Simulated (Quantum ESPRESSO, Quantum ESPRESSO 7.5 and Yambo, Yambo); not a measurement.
**Mg2Si (Fm-3m): Bethe-Salpeter spectra with Yambo**

Aim: the absorption spectrum of Mg2Si (Fm-3m) with electron-hole interaction, and what each part of the kernel does.

Calculated with Quantum ESPRESSO 7.5 and Yambo 5.3.0; PBE and many-body steps on it, plane waves.

## 1. Starting point

The structure is cubic, space group Fm-3m (No. 225). The conventional cell has a = 6.350 Å, b = 6.350 Å, c = 6.350 Å, α = 90.00°, β = 90.00°, γ = 90.00°. Mg has 4 Si at 2.75 Å nearest. Nearest to Si lie 8 Mg at 2.75 Å. Farther neighbours are not listed.

Structure file:

```cif
data_structure
_symmetry_space_group_name_H-M 'P 1'
_symmetry_Int_Tables_number 1
_cell_length_a 4.4901
_cell_length_b 4.4901
_cell_length_c 4.4901
_cell_angle_alpha 60.000
_cell_angle_beta 60.000
_cell_angle_gamma 60.000
_cell_volume 64.01
loop_
_atom_site_label
_atom_site_type_symbol
_atom_site_fract_x
_atom_site_fract_y
_atom_site_fract_z
_atom_site_occupancy
Mg1 Mg 0.25000 0.25000 0.25000 1
Mg2 Mg 0.75000 0.75000 0.75000 1
Si3 Si 0.00000 0.00000 0.00000 1
```

The cell and positions come from the Crystallography Open Database and are kept as given unless a step says otherwise.

## 2. Empty states on the mesh, 4×4×4 mesh, 157 bands

This step: Quantum ESPRESSO 7.5; DFT, PBE, plane waves, norm-conserving pseudopotentials.

The sums over transitions need many empty states on a uniform mesh; this step solves for them.

The input, pw.in:

```
&control
  calculation = 'nscf'
  prefix = 'x'
  outdir = 'o'
  pseudo_dir = 'pseudo'
/
&system
  ibrav = 0
  nat = 3
  ntyp = 2
  ecutwfc = 76.0
  nbnd = 157
  force_symmorphic = .true.
/
&electrons
  conv_thr = 1e-9
  electron_maxstep = 80
  diago_full_acc = .true.
  diago_thr_init = 5e-6
/
ATOMIC_SPECIES
  Mg 24.305 Mg.upf
  Si 28.085 Si.upf
CELL_PARAMETERS angstrom
  -0.0000000000 3.1750000000 3.1750000000
  3.1750000000 -0.0000000000 3.1750000000
  3.1750000000 3.1750000000 -0.0000000000
ATOMIC_POSITIONS crystal
  Mg 0.2500000000 0.2500000000 0.2500000000
  Mg 0.7500000000 0.7500000000 0.7500000000
  Si 0.0000000000 0.0000000000 0.0000000000
K_POINTS automatic
  4 4 4 0 0 0
```

Started as:

```console
$ OMP_NUM_THREADS=1 mpirun -n 4 pw.x -nk 4 -in pw.in > pw.out
```

Output:

```text
Program PWSCF v.7.5 starts

     This program is part of the open-source Quantum ESPRESSO suite
     for quantum simulation of materials; please cite
         "P. Giannozzi et al., J. Phys.:Condens. Matter 21 395502 (2009);
         "P. Giannozzi et al., J. Phys.:Condens. Matter 29 465901 (2017);
         "P. Giannozzi et al., J. Chem. Phys. 152 154105 (2020);
     in publications or presentations arising from this work. More details at

     Atomic positions and unit cell read from directory:
     o/x.save/

     Message from routine setup:
[...]
52.3766  52.6742  53.8839  53.8839  54.1025  55.6677  57.2092  57.2092
     [... 8 further rows ...]
    91.1433  91.4030  91.4030  92.2257  92.2257  94.1053  94.9222  94.9222
    95.2850  95.2850  95.5691  96.1293  96.1293

          k = 0.3536 0.0000 0.0000 (  4833 PWs)   bands (ev):

     [... further k-points ...]

     highest occupied, lowest unoccupied level (ev):     5.8639    6.0666

     XML data file, pseudopotentials, collected wavefunctions

=------------------------------------------------------------------------------=
   JOB DONE.
=------------------------------------------------------------------------------=
```

The job ended after 14 s (4 MPI ranks of Arm Neoverse V1, shared host; peak memory 0.47 GiB).

Numbers from this step:

```yaml
gap: 0.2027 eV
k_of_the_valence_top: 0, 0, 0
k_of_the_conduction_bottom: 0, -0.5, -0.5
least_direct_gap: 1.861 eV
k_points_computed: 8
lowest_point_of_the_top_converged_band_above_the_valence_top: 89.2123 eV
```

On this mesh the gap is 0.203 eV.

The density comes from a self-consistent run that is not shown.

## 3. Conversion and set-up

This step: Yambo 5.3.0; conversion and set-up on PBE, plane waves, norm-conserving pseudopotentials.

The states are converted to the many-body program's format and the q mesh is built.

Started as:

```console
$ (cd o/x.save; p2y > p2y.log; mv SAVE ../..); yambo > setup.log
```

Output:

```text
 Yambo, version 5.3.0

 [02] CORE Variables Setup
 =========================

  [02.01] Unit cells
  ==================

  Cell kind             :  FCC
  Atoms in the cell     :  Mg  Si
  number of Mg atoms    :  2
  number of Si atoms    :  1

  List of atomic masses
  Mass of Mg    :  24.30500
  Mass of Si    :  28.08500

  List of atomic coordinates    : [cc]
  Mg1       :  2.999940  2.999940  2.999940  order 1
  Mg2       :  8.999821  8.999821  8.999821  order 2
  Si1       :  0.000000  0.000000  0.000000  order 3

[...]
==========================================

 IBZ Q-points                                      :   8
 BZ  Q-points                                      :   64

 K/Q-points units:
 rlu = crystal or reduced units; cc = cartesian coordinates; iku = interal k-units

 Q [1]          [rlu]:  0.000000  0.000000  0.000000
 Q [2]          [rlu]: -0.54531E-17 -0.54531E-17  0.25000
 Q [3]          [rlu]:  0.10906E-16  0.10906E-16 -0.50000
[...]
Q [7]          [rlu]: -0.14976E-16 -0.50000     -0.50000
 Q [8]          [rlu]:  0.250000 -0.500000 -0.250000

  [03.01] X indexes
  =================

   [03.01.01] Sigma indexes
   ========================

 [06] Game Over & Game summary
```

## 4. Screening and self-energy, 4×4×4 mesh, 157 bands, screening to 163.3 eV

Now the one-shot GW correction: screening in the RPA, then the self-energy of the levels asked for.

This step: G0W0 on PBE, plane waves, norm-conserving pseudopotentials.

The input, gw1.in:

```
HF_and_locXC
gw0
dyson
ppa
em1d
rim_cut
RandQpts= 1000000
RandGvec= 1 RL
EXXRLvcs= 76 Ry
VXCRLvcs= 304 Ry
Chimod= "HARTREE"
% BndsRnXp
 1 | 157 |
%
NGsBlkXp= 12 Ry
% LongDrXp
 1 | 1 | 1 |
%
% GbndRnge
 1 | 157 |
%
DysSolver= "n"
ExtendOut
PPAPntXp= 27.21138 eV
% QPkrange
 1 | 1 | 11 | 14 |
 7 | 7 | 11 | 14 |
%
```

Started as:

```console
$ OMP_NUM_THREADS=1 mpirun -n 4 yambo -F gw1.in -J gw1 -C gw1 > gw1.log
```

Output:

```text
 Yambo, version 5.3.0

 [02] CORE Variables Setup
 =========================

  [... cell, symmetries and grids as in the set-up ...]

  [02.05] Energies & Occupations
  ==============================

  [X] === General ===
  [X] Electronic Temperature                        :  0.000000  0.000000 [eV K]
  [X] Bosonic    Temperature                        :  0.000000  0.000000 [eV K]
  [X] Finite Temperature mode                       : no
  [X] El. density                                   :  0.37493E+24 [cm-3]
[...]
QP @ state[ 1 ] b range                          :  11  14
   QP @ state[ 2 ] K range                          :   7   7
   QP @ state[ 2 ] b range                          :  11  14
   GF energies kind                                 : Perdew, Burke & Ernzerhof(X)+Perdew, Burke & Ernzerhof(C)
   GF WF`s kind                                     : Perdew, Burke & Ernzerhof(X)+Perdew, Burke & Ernzerhof(C)
   Xs energies kind                                 : Perdew, Burke & Ernzerhof(X)+Perdew, Burke & Ernzerhof(C)
   Xs WF`s kind                                     : Perdew, Burke & Ernzerhof(X)+Perdew, Burke & Ernzerhof(C)

 [11] Game Over & Game summary
```

Numbers from this step:

* G0W0 gap on the points computed: 0.6433 eV
* starting gap on the mesh: 0.2027 eV
* k of the valence top: 0, 0, 0
* k of the conduction bottom: 0, -0.5, -0.5
* least direct G0W0 gap on the computed points: 2.359 eV

The gap on the mesh goes from 0.20 eV to 0.64 eV, a correction of +0.44 eV.

The gap opens by 0.441 eV; the next steps shift the empty bands rigidly by 0.498 eV, the correction at the start's least direct gap.

## 5. Empty states on the mesh, 4×4×4 mesh, 26 bands

This step: Quantum ESPRESSO 7.5; DFT, PBE, plane waves, norm-conserving pseudopotentials.

Changes to pw.in since step 2:

```diff
@@ -11,3 +11,3 @@
   ecutwfc = 76.0
-  nbnd = 157
+  nbnd = 26
   force_symmorphic = .true.
```

Started as:

```console
$ OMP_NUM_THREADS=1 mpirun -n 4 pw.x -nk 4 -in pw.in > pw.out
```

Output:

```text
[banner, memory and clock lines left out]
Program PWSCF v.7.5 starts

     Atomic positions and unit cell read from directory:
     o/x.save/

     Message from routine setup:
     using ibrav=0 with symmetry is DISCOURAGED, use correct ibrav instead

     G-vector sticks info

     bravais-lattice index     =            0
     lattice parameter (alat)  =       8.4851  a.u.
     unit-cell volume          =     431.9742 (a.u.)^3
     number of atoms/cell      =            3
     number of atomic types    =            2
     number of electrons       =        24.00
[...]
11.5363  11.5363  12.3402  13.1680  13.1680  13.1680  17.0719  22.8712
    22.8712  22.8712

          k = 0.1768 0.1768-0.1768 (  4822 PWs)   bands (ev):

[...]
19.2743  19.8716

          k =-0.3536-0.3536 0.3536 (  4850 PWs)   bands (ev):

[...]
-1.8256   1.1006   5.1606   5.1606   7.1172   8.4188   8.4188  10.8734
    13.8813  13.8813  14.0893  14.0893  14.1722  15.9318  19.8768  21.0517
    21.0517  21.3681

          k = 0.3536 0.0000 0.0000 (  4833 PWs)   bands (ev):

     [... further k-points ...]

     highest occupied, lowest unoccupied level (ev):     5.8639    6.0666

     XML data file, pseudopotentials, collected wavefunctions
```

Wall time 2.4 s (4 MPI ranks); peak memory 0.25 GiB.

This step gave:

* gap: 0.2027 eV
* k of the valence top: 0, 0, 0
* k of the conduction bottom: 0, -0.5, -0.5
* least direct gap: 1.861 eV
* k points computed: 8
* lowest point of the top converged band, above the valence top: 13.82 eV

On this mesh the gap is 0.203 eV.

## 6. Conversion and set-up

This step: Yambo 5.3.0; conversion and set-up on PBE, plane waves, norm-conserving pseudopotentials.

Started as:

```console
$ (cd o/x.save; p2y > p2y.log; mv SAVE ../..); yambo > setup.log
```

Output:

```text
 Yambo, version 5.3.0

 [02] CORE Variables Setup
 =========================

  [02.01] Unit cells
  ==================

  Cell kind             :  FCC
  Atoms in the cell     :  Mg  Si
  number of Mg atoms    :  2
  number of Si atoms    :  1

  List of atomic masses
  Mass of Mg    :  24.30500
  Mass of Si    :  28.08500

  List of atomic coordinates    : [cc]
  Mg1       :  2.999940  2.999940  2.999940  order 1
  Mg2       :  8.999821  8.999821  8.999821  order 2
  Si1       :  0.000000  0.000000  0.000000  order 3

[...]
==========================================

 IBZ Q-points                                      :   8
 BZ  Q-points                                      :   64

 K/Q-points units:
 rlu = crystal or reduced units; cc = cartesian coordinates; iku = interal k-units

 Q [1]          [rlu]:  0.000000  0.000000  0.000000
 Q [2]          [rlu]: -0.54531E-17 -0.54531E-17  0.25000
 Q [3]          [rlu]:  0.10906E-16  0.10906E-16 -0.50000
[...]
Q [7]          [rlu]: -0.14976E-16 -0.50000     -0.50000
 Q [8]          [rlu]:  0.250000 -0.500000 -0.250000

  [03.01] X indexes
  =================

   [03.01.01] Sigma indexes
   ========================

 [06] Game Over & Game summary
```

(Part 1 of 4 ends here.)

[Paths, hosts, dates, memory and timing lines, banners, echoed tables and standing remarks are left out of the program output.]

[Logs are printed without paths, hosts, clocks, repeated set-up lines and the standing remarks that a program may print on its own settings, such as how far it seeks lower states.]

[Runs of the session that timed out or met a known fault of the program may be left out.]

[Hosts, paths, dates, database ids (printed as entryN), source tags and the programs' standing remarks are cut or masked in the printed files.]
